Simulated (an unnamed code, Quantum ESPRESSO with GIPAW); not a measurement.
# Solid-state NMR of K2CO3 by GIPAW

The task is to compute NMR shifts of K2CO3 site by site and to simulate its spectra.

Program: Quantum ESPRESSO with GIPAW 8.0dev (patched build). Level of theory: DFT, PBE, plane-wave PAW (pslibrary 1.0.0 recipes), scalar-relativistic, GIPAW; a patched development version of the program. Results are calculated unless marked as measured.

### 1. The structure

The structure is hexagonal, space group P6_3/mmc (No. 194). Conventional cell: a = 5.742 Å, b = 5.742 Å, c = 6.816 Å, α = 90.00°, β = 90.00°, γ = 120.00°. Nearest to K lie 6 O at 2.64 Å. Nearest to K lie 6 O at 2.89 Å. O has 1 C at 1.30 Å and 4 K at 2.64 to 2.89 Å nearest. Nearest to C lie 3 O at 1.30 Å. Farther neighbours and most contacts between anions are not listed.

The cell is a computed entry of the Materials Project; it need not be the form that is stable at ambient conditions.

A relaxation of the atoms beforehand (unnamed code) moved none by more than 0.003 Å.

### 2. Ground state

First the ground state. The response equations take the occupied wavefunctions as exact, so conv_thr is set much tighter than for an energy. No empty states are asked for: the response is solved without them. The mesh has a spacing of 0.43 Å⁻¹ at most. The PAW files were made with ld1.x from the pslibrary 1.0.0 recipes, with GIPAW reconstruction switched on.

Contents of scf.in:

```
&control
  calculation = 'scf'
  prefix = 'x'
  outdir = './tmp/'
  pseudo_dir = './'
/
&system
  ibrav = 0
  nat = 12
  ntyp = 3
  ecutwfc = 55
  ecutrho = 330
  nbnd = 40
/
&electrons
  conv_thr = 1.0d-10
  mixing_beta = 0.7
  electron_maxstep = 100
/
ATOMIC_SPECIES
  K 39.098 K.pbe-spn-kjpaw_psl.1.0.0-gipaw.UPF
  O 15.999 O.pbe-n-kjpaw_psl.1.0.0-gipaw.UPF
  C 12.011 C.pbe-n-kjpaw_psl.1.0.0-gipaw.UPF
CELL_PARAMETERS angstrom
  5.74212802 0.00000000 0.00000000
  -2.87106401 4.97282874 0.00000000
  0.00000000 0.00000000 6.81586195
ATOMIC_POSITIONS crystal
  K 0.00000000 0.00000000 -0.00000000
  K 0.00000000 0.00000000 0.50000000
  K 0.33333333 0.66666667 0.25000000
  K 0.66666667 0.33333333 0.75000000
  O 0.79717425 0.20282575 0.25000000
  O 0.20282575 0.40565150 0.75000000
  O 0.20282575 0.79717425 0.75000000
  O 0.79717425 0.59434850 0.25000000
  O 0.40565150 0.20282575 0.25000000
  O 0.59434850 0.79717425 0.75000000
  C 0.66666667 0.33333333 0.25000000
  C 0.33333333 0.66666667 0.75000000
K_POINTS automatic
  3 3 3 0 0 0
```

Launch:

```
$ mpirun -np 4 pw.x -nk 4 -in scf.in > scf.out
```

The program printed:

```text
using ibrav=0 with symmetry is DISCOURAGED, use correct ibrav instead

     bravais-lattice index     =            0
     lattice parameter (alat)  =      10.8510  a.u.
     unit-cell volume          =    1313.3902 (a.u.)^3
     number of atoms/cell      =           12
     number of atomic types    =            3
     number of electrons       =        80.00
     number of Kohn-Sham states=           40
     kinetic-energy cutoff     =      55.0000  Ry
     charge density cutoff     =     330.0000  Ry
     scf convergence threshold =      1.0E-10
     mixing beta               =       0.7000
     number of iterations used =            8  plain     mixing
     Exchange-correlation= SLA-PW-PBX-PBC
                           (   1   4   3   4   0   0   0)
[...]
K                 9.00    39.09800     K ( 1.00)
     O                 6.00    15.99900     O ( 1.00)
     C                 4.00    12.01100     C ( 1.00)

     24 Sym. Ops., with inversion, found (12 have fractional translation)
[...]
number of k points=     6
[...]
Dense  grid:   132927 G-vectors     FFT dimensions: (  64,  64,  80)

     Smooth grid:    72433 G-vectors     FFT dimensions: (  54,  54,  64)

     Check: negative core charge=   -0.000005

     Initial potential from superposition of free atoms

     starting charge      79.9246, renormalised to      80.0000
     Starting wfcs are   64 randomized atomic wfcs

     Self-consistent Calculation

     iteration #  1     ecut=    55.00 Ry     beta= 0.70
     Davidson diagonalization with overlap
     ethr =  1.00E-02,  avg # of iterations =  2.0

     total energy              =    -738.13000930 Ry
     estimated scf accuracy    <       2.48883098 Ry

     iteration #  2     ecut=    55.00 Ry     beta= 0.70
     Davidson diagonalization with overlap
     ethr =  3.11E-03,  avg # of iterations =  6.8

     total energy              =    -739.22819061 Ry
     estimated scf accuracy    <       2.43509625 Ry

     iteration #  3     ecut=    55.00 Ry     beta= 0.70
     Davidson diagonalization with overlap
     ethr =  3.04E-03,  avg # of iterations =  2.0

     total energy              =    -739.03009271 Ry
     estimated scf accuracy    <       0.53614712 Ry

[...]
total energy              =    -739.59951478 Ry
[...]
iteration # 40     ecut=    55.00 Ry     beta= 0.70
     Davidson diagonalization with overlap
     ethr =  7.26E-13,  avg # of iterations =  5.5

     total energy              =    -739.59951478 Ry
     estimated scf accuracy    <          2.8E-10 Ry

     iteration # 41     ecut=    55.00 Ry     beta= 0.70
     Davidson diagonalization with overlap
     ethr =  3.49E-13,  avg # of iterations =  3.7

     End of self-consistent calculation
     [one-electron energies left out]

!    total energy              =    -739.59951478 Ry
     total all-electron energy =     -5873.163871 Ry
     estimated scf accuracy    <          6.7E-11 Ry

     The total energy is the sum of the following terms:
     one-electron contribution =    -183.07174104 Ry
     hartree contribution      =     130.66829498 Ry
     xc contribution           =     -99.63212507 Ry
     ewald contribution        =    -296.04372407 Ry
     one-center paw contrib.   =    -291.52021957 Ry

     convergence has been achieved in  41 iterations
[...]
JOB DONE.
```

It took 3.5 min on 4 MPI ranks of Arm Neoverse N1, shared host; peak memory 1.1 GiB.

It converged in 41 cycles to an estimated accuracy of 7e-11 Ry, on 6 irreducible k-points.

### 3. Shieldings

A uniform field breaks periodicity, so gipaw.x applies it as a wave of small q and takes the limit. It solves for the first-order states, builds the induced current and gets the field at each nucleus by Biot–Savart; the PAW spheres add what the smooth waves miss near the nuclei. pawproj makes the reconstruction use the PAW data sets' own projectors.

Contents of nmr.in:

```
&inputgipaw
  job = 'nmr'
  prefix = 'x'
  tmp_dir = './tmp/'
  restart_mode = 'from_scratch'
  verbosity = 'low'
  q_gipaw = 0.01
  spline_ps = .true.
  conv_threshold = 1.0d-14
  use_nmr_macroscopic_shape = .true.
  pawproj(1) = .true.
  pawproj(2) = .true.
  pawproj(3) = .true.
/
```

Launch:

```
$ mpirun -np 4 gipaw.x -nk 2 -in nmr.in > nmr.out
```

The program printed:

```text
[banner, memory and clock lines left out]
[a note of our patched build left out]

     Parallelizing q-star over 1 images

     IMPORTANT: XC functional enforced from input :
     Exchange-correlation= PBE
                           (   1   4   3   4   0   0   0)
     Any further DFT definition will be discarded
     Please, verify this is what you really want

     Check: negative core charge=   -0.000005
[...]
projs nearly linearly dependent: l=0  n1,n2= 1, 2  s=  0.99585241
[...]
WARNING: some symmetry operations do not permute x, y and z, so the susceptibility and the shape term are
     wrong: all shieldings move alike (in wurtzite BN nosym gave 13 and 6 ppm more at 3 and 6 points an axis).
     Run pw.x with nosym, and raise the mesh until the susceptibility stays

     alpha_pv=     57.8805 eV

     spline_ps is .false., expect some extrapolation errors

     q-space interpolation up to    66.00 Rydberg

     GIPAW job: nmr
     NMR macroscopic correction: yes
             0.6667          0.0000          0.0000
             0.0000          0.6667          0.0000
             0.0000          0.0000          0.6667
[...]
Computing the magnetic susceptibility     isolve=0    ethr=  0.1000E-13
     Starting from scratch
     k-point #    1 of     3      pool #  1    cpu time:       2.9
[...]
End of magnetic susceptibility calculation

     f-sum rule (1st term):
           -79.7590         -0.0000          0.0000
             0.0000        -79.7590          0.0000
             0.0000          0.0000        -79.7734

     f-sum rule (2nd term):
            -1.3818         -0.0000          0.0000
            -0.0000         -1.3818         -0.0000
             0.0000          0.0000         -1.3571

     f-sum rule (should be   -81.1236):
           -81.1407         -0.0000          0.0000
             0.0000        -81.1407          0.0000
             0.0000          0.0000        -81.1305

[... susceptibilities left out ...]
     Contributions to the NMR chemical shifts: -------------------------------

     Macroscopic shape contribution in ppm:                    7.15
             7.9632          0.0000         -0.0000
             0.0000          7.9632         -0.0000
            -0.0000         -0.0000          5.5317

     Core contribution in ppm:

     Atom  1  K   pos: (  0.000000  0.000000  0.000000)  core sigma:        1193.41
     Atom  2  K   pos: (  0.000000  0.000000  0.593496)  core sigma:        1193.41
     Atom  3  K   pos: ( -0.000000  0.577350  0.296748)  core sigma:        1193.41
     Atom  4  K   pos: (  0.500000  0.288675  0.890244)  core sigma:        1193.41
     Atom  5  O   pos: (  0.695761  0.175652  0.296748)  core sigma:         271.07
     Atom  6  O   pos: (  0.000000  0.351305  0.890244)  core sigma:         271.07
     Atom  7  O   pos: ( -0.195761  0.690373  0.890244)  core sigma:         271.07
     Atom  8  O   pos: (  0.500000  0.514721  0.296748)  core sigma:         271.07
     Atom  9  O   pos: (  0.304239  0.175652  0.296748)  core sigma:         271.07
     Atom 10  O   pos: (  0.195761  0.690373  0.890244)  core sigma:         271.07
     Atom 11  C   pos: (  0.500000  0.288675  0.296748)  core sigma:         200.51
     Atom 12  C   pos: ( -0.000000  0.577350  0.890244)  core sigma:         200.51

     Bare contribution in ppm:

     Atom  1  K   pos: (  0.000000  0.000000  0.000000)  bare sigma:         117.24
[...]
Atom  2  K   pos: (  0.000000  0.000000  0.593496)  bare sigma:         117.24
[...]
Atom  3  K   pos: ( -0.000000  0.577350  0.296748)  bare sigma:         122.51
[...]
Atom  4  K   pos: (  0.500000  0.288675  0.890244)  bare sigma:         122.51
[...]
Atom  5  O   pos: (  0.695761  0.175652  0.296748)  bare sigma:          10.41
[...]
Atom  6  O   pos: (  0.000000  0.351305  0.890244)  bare sigma:          10.41
[...]
Atom  7  O   pos: ( -0.195761  0.690373  0.890244)  bare sigma:          10.41
[...]
Atom  8  O   pos: (  0.500000  0.514721  0.296748)  bare sigma:          10.41
[...]
Atom  9  O   pos: (  0.304239  0.175652  0.296748)  bare sigma:          10.41
[...]
Atom 10  O   pos: (  0.195761  0.690373  0.890244)  bare sigma:          10.41
[...]
Atom 11  C   pos: (  0.500000  0.288675  0.296748)  bare sigma:         -84.98
[...]
Atom 12  C   pos: ( -0.000000  0.577350  0.890244)  bare sigma:         -84.98
[...]
Diamagnetic contribution in ppm:

     Atom  1  K   pos: (  0.000000  0.000000  0.000000)  dia sigma:          -4.07
[...]
Atom  2  K   pos: (  0.000000  0.000000  0.593496)  dia sigma:          -4.07
[...]
Atom  3  K   pos: ( -0.000000  0.577350  0.296748)  dia sigma:          -4.08
[...]
Atom  4  K   pos: (  0.500000  0.288675  0.890244)  dia sigma:          -4.08
[...]
Atom  5  O   pos: (  0.695761  0.175652  0.296748)  dia sigma:          17.51
[...]
Paramagnetic contribution in ppm:

     Atom  1  K   pos: (  0.000000  0.000000  0.000000)  para sigma:        -257.32
[...]
Atom  2  K   pos: (  0.000000  0.000000  0.593496)  para sigma:        -257.32
[...]
Atom  3  K   pos: ( -0.000000  0.577350  0.296748)  para sigma:        -212.79
[...]
Atom  4  K   pos: (  0.500000  0.288675  0.890244)  para sigma:        -212.79
[...]
Atom  5  O   pos: (  0.695761  0.175652  0.296748)  para sigma:         -32.01
[...]
Atom  6  O   pos: (  0.000000  0.351305  0.890244)  para sigma:         -32.01
[...]
Atom  7  O   pos: ( -0.195761  0.690373  0.890244)  para sigma:         -32.01
[...]
Atom  8  O   pos: (  0.500000  0.514721  0.296748)  para sigma:         -32.01
[...]
Atom  9  O   pos: (  0.304239  0.175652  0.296748)  para sigma:         -32.01
[...]
Atom 10  O   pos: (  0.195761  0.690373  0.890244)  para sigma:         -32.01
[...]
Atom 11  C   pos: (  0.500000  0.288675  0.296748)  para sigma:        -103.43
[...]
Atom 12  C   pos: ( -0.000000  0.577350  0.890244)  para sigma:        -103.43
[...]
Paramagnetic US occ-occ contribution in ppm:

     Atom  1  K   pos: (  0.000000  0.000000  0.000000)  para_oo sigma:          -1.05
[...]
Atom  2  K   pos: (  0.000000  0.000000  0.593496)  para_oo sigma:          -1.05
[...]
Atom  3  K   pos: ( -0.000000  0.577350  0.296748)  para_oo sigma:          -0.12
[...]
Atom  4  K   pos: (  0.500000  0.288675  0.890244)  para_oo sigma:          -0.12
[...]
Atom  5  O   pos: (  0.695761  0.175652  0.296748)  para_oo sigma:          -1.65
[...]
Atom  6  O   pos: (  0.000000  0.351305  0.890244)  para_oo sigma:          -1.65
[...]
Atom  7  O   pos: ( -0.195761  0.690373  0.890244)  para_oo sigma:          -1.65
[...]
Atom  8  O   pos: (  0.500000  0.514721  0.296748)  para_oo sigma:          -1.65
[...]
Atom  9  O   pos: (  0.304239  0.175652  0.296748)  para_oo sigma:          -1.65
[...]
Atom 10  O   pos: (  0.195761  0.690373  0.890244)  para_oo sigma:          -1.65
[...]
Atom 11  C   pos: (  0.500000  0.288675  0.296748)  para_oo sigma:          -0.54
[...]
Atom 12  C   pos: ( -0.000000  0.577350  0.890244)  para_oo sigma:          -0.54
[...]
Paramagnetic US L_R Q_R contribution in ppm:

     Atom  1  K   pos: (  0.000000  0.000000  0.000000)  para_lq sigma:         108.30
[...]
Atom  2  K   pos: (  0.000000  0.000000  0.593496)  para_lq sigma:         108.30
[...]
Atom  3  K   pos: ( -0.000000  0.577350  0.296748)  para_lq sigma:         109.69
[...]
Atom  4  K   pos: (  0.500000  0.288675  0.890244)  para_lq sigma:         109.69
[...]
Atom  5  O   pos: (  0.695761  0.175652  0.296748)  para_lq sigma:        -217.00
[...]
Atom  6  O   pos: (  0.000000  0.351305  0.890244)  para_lq sigma:        -217.00
[...]
Atom  7  O   pos: ( -0.195761  0.690373  0.890244)  para_lq sigma:        -217.00
[...]
Atom  8  O   pos: (  0.500000  0.514721  0.296748)  para_lq sigma:        -217.00
[...]
Atom  9  O   pos: (  0.304239  0.175652  0.296748)  para_lq sigma:        -217.00
[...]
Atom 10  O   pos: (  0.195761  0.690373  0.890244)  para_lq sigma:        -217.00
[...]
Atom 11  C   pos: (  0.500000  0.288675  0.296748)  para_lq sigma:         -24.36
[...]
Atom 12  C   pos: ( -0.000000  0.577350  0.890244)  para_lq sigma:         -24.36
[...]
Total NMR chemical shifts in ppm: ---------------------------------------
     (adopting the Simpson convention for anisotropy and asymmetry)-----------

     Atom  1  K   pos: (  0.000000  0.000000  0.000000)  Total sigma:        1163.66
          1160.6117          0.0000          0.0000
             0.0000       1160.6117          0.0000
            -0.0000          0.0000       1169.7701

     K       1    anisotropy:      9.16    eta:    0.0000
[...]
Atom  2  K   pos: (  0.000000  0.000000  0.593496)  Total sigma:        1163.66
[... its tensor is left out ...]
     Atom  3  K   pos: ( -0.000000  0.577350  0.296748)  Total sigma:        1215.78
          1227.1340         -0.0000         -0.0000
            -0.0000       1227.1340          0.0000
            -0.0000          0.0000       1193.0681

     K       3    anisotropy:    -34.07    eta:    0.0000
[...]
Atom  4  K   pos: (  0.500000  0.288675  0.890244)  Total sigma:        1215.78
[... its tensor is left out ...]
     Atom  5  O   pos: (  0.695761  0.175652  0.296748)  Total sigma:          55.49
            32.7299        -51.4745         -0.0000
           -51.4745        -26.7078          0.0000
            -0.0000          0.0000        160.4532

     O       5    anisotropy:   -167.88    eta:    0.8757
[...]
Atom  6  O   pos: (  0.000000  0.351305  0.890244)  Total sigma:          55.49
[... its tensor is left out ...]
     Atom  7  O   pos: ( -0.195761  0.690373  0.890244)  Total sigma:          55.49
[... its tensor is left out ...]
     Atom  8  O   pos: (  0.500000  0.514721  0.296748)  Total sigma:          55.49
[... its tensor is left out ...]
     Atom  9  O   pos: (  0.304239  0.175652  0.296748)  Total sigma:          55.49
[... its tensor is left out ...]
     Atom 10  O   pos: (  0.195761  0.690373  0.890244)  Total sigma:          55.49
[... its tensor is left out ...]
     Atom 11  C   pos: (  0.500000  0.288675  0.296748)  Total sigma:          -1.38
           -22.8235         -0.0000          0.0000
            -0.0000        -22.8235          0.0000
             0.0000          0.0000         41.5137

     C      11    anisotropy:     64.34    eta:    0.0000
[...]
Atom 12  C   pos: ( -0.000000  0.577350  0.890244)  Total sigma:          -1.38
[... its tensor is left out ...]
```

Elapsed: 17 min, on 4 MPI ranks; peak memory 0.9 GiB; 66 min of CPU time.

The f-sum rule is met to 0.017 of 81.1 (0.02 %). Converged shieldings require that this miss be small, but a small miss does not prove them. gipaw.x warns that with these symmetry operations the susceptibility and the shape term are unreliable; the other terms are not touched.

From the symmetric part of each tensor, with principal values σ11 ≤ σ22 ≤ σ33: σ_iso is their mean, the span is σ33 − σ11 and the skew 3(σ_iso − σ22)/span. (gipaw.x prints an anisotropy in another convention.)

| site | atom no. | atoms in cell | σ_iso (ppm) | span (ppm) | skew |
| --- | --- | --- | --- | --- | --- |
| K(1) | 1 | 2 | 1156.5 | 11.6 | 1.00 |
| K(2) | 3 | 2 | 1208.6 | 31.6 | -1.00 |
| O | 5 | 6 | 48.3 | 219.3 | -0.08 |
| C | 11 | 2 | -8.5 | 66.8 | 1.00 |

The printed totals hold a macroscopic shape term of 7.2 ppm, which is taken off the shieldings here and below (some reference lines add a sphere's term back, as they say). It is the term of a spherical sample, from the valence susceptibility, a rough estimate, since the susceptibility converges slowly and lacks part of the PAW terms, above all in hexagonal and trigonal cells. Differences within the crystal don't depend on it, but shieldings of different compounds can't be compared to better than a few ppm without it.

An axis of order three or more runs through K(1), K(2) and C, so two principal values coincide and the skew is ±1. In this run the largest span is that of O (site symmetry mm2), with principal values -64.4, 54.5 and 154.9 ppm. On O the middle shielded direction lies along its short bond to C.

(Continued in part 2 of 2.)

[Banner, clock, file and message-heading lines were taken out of the pw.x and gipaw.x logs.]

[Logs are printed without paths, hosts, clocks, repeated set-up lines and the standing remarks that a program may print on its own settings, such as how far it seeks lower states.]

[Hosts, paths, dates, database ids (printed as entryN), source tags and the programs' standing remarks are cut or masked in the printed files.]

[Where no reference line passes its bar on scatter, no shift is given, so a measured shift of this compound may stand uncompared.]
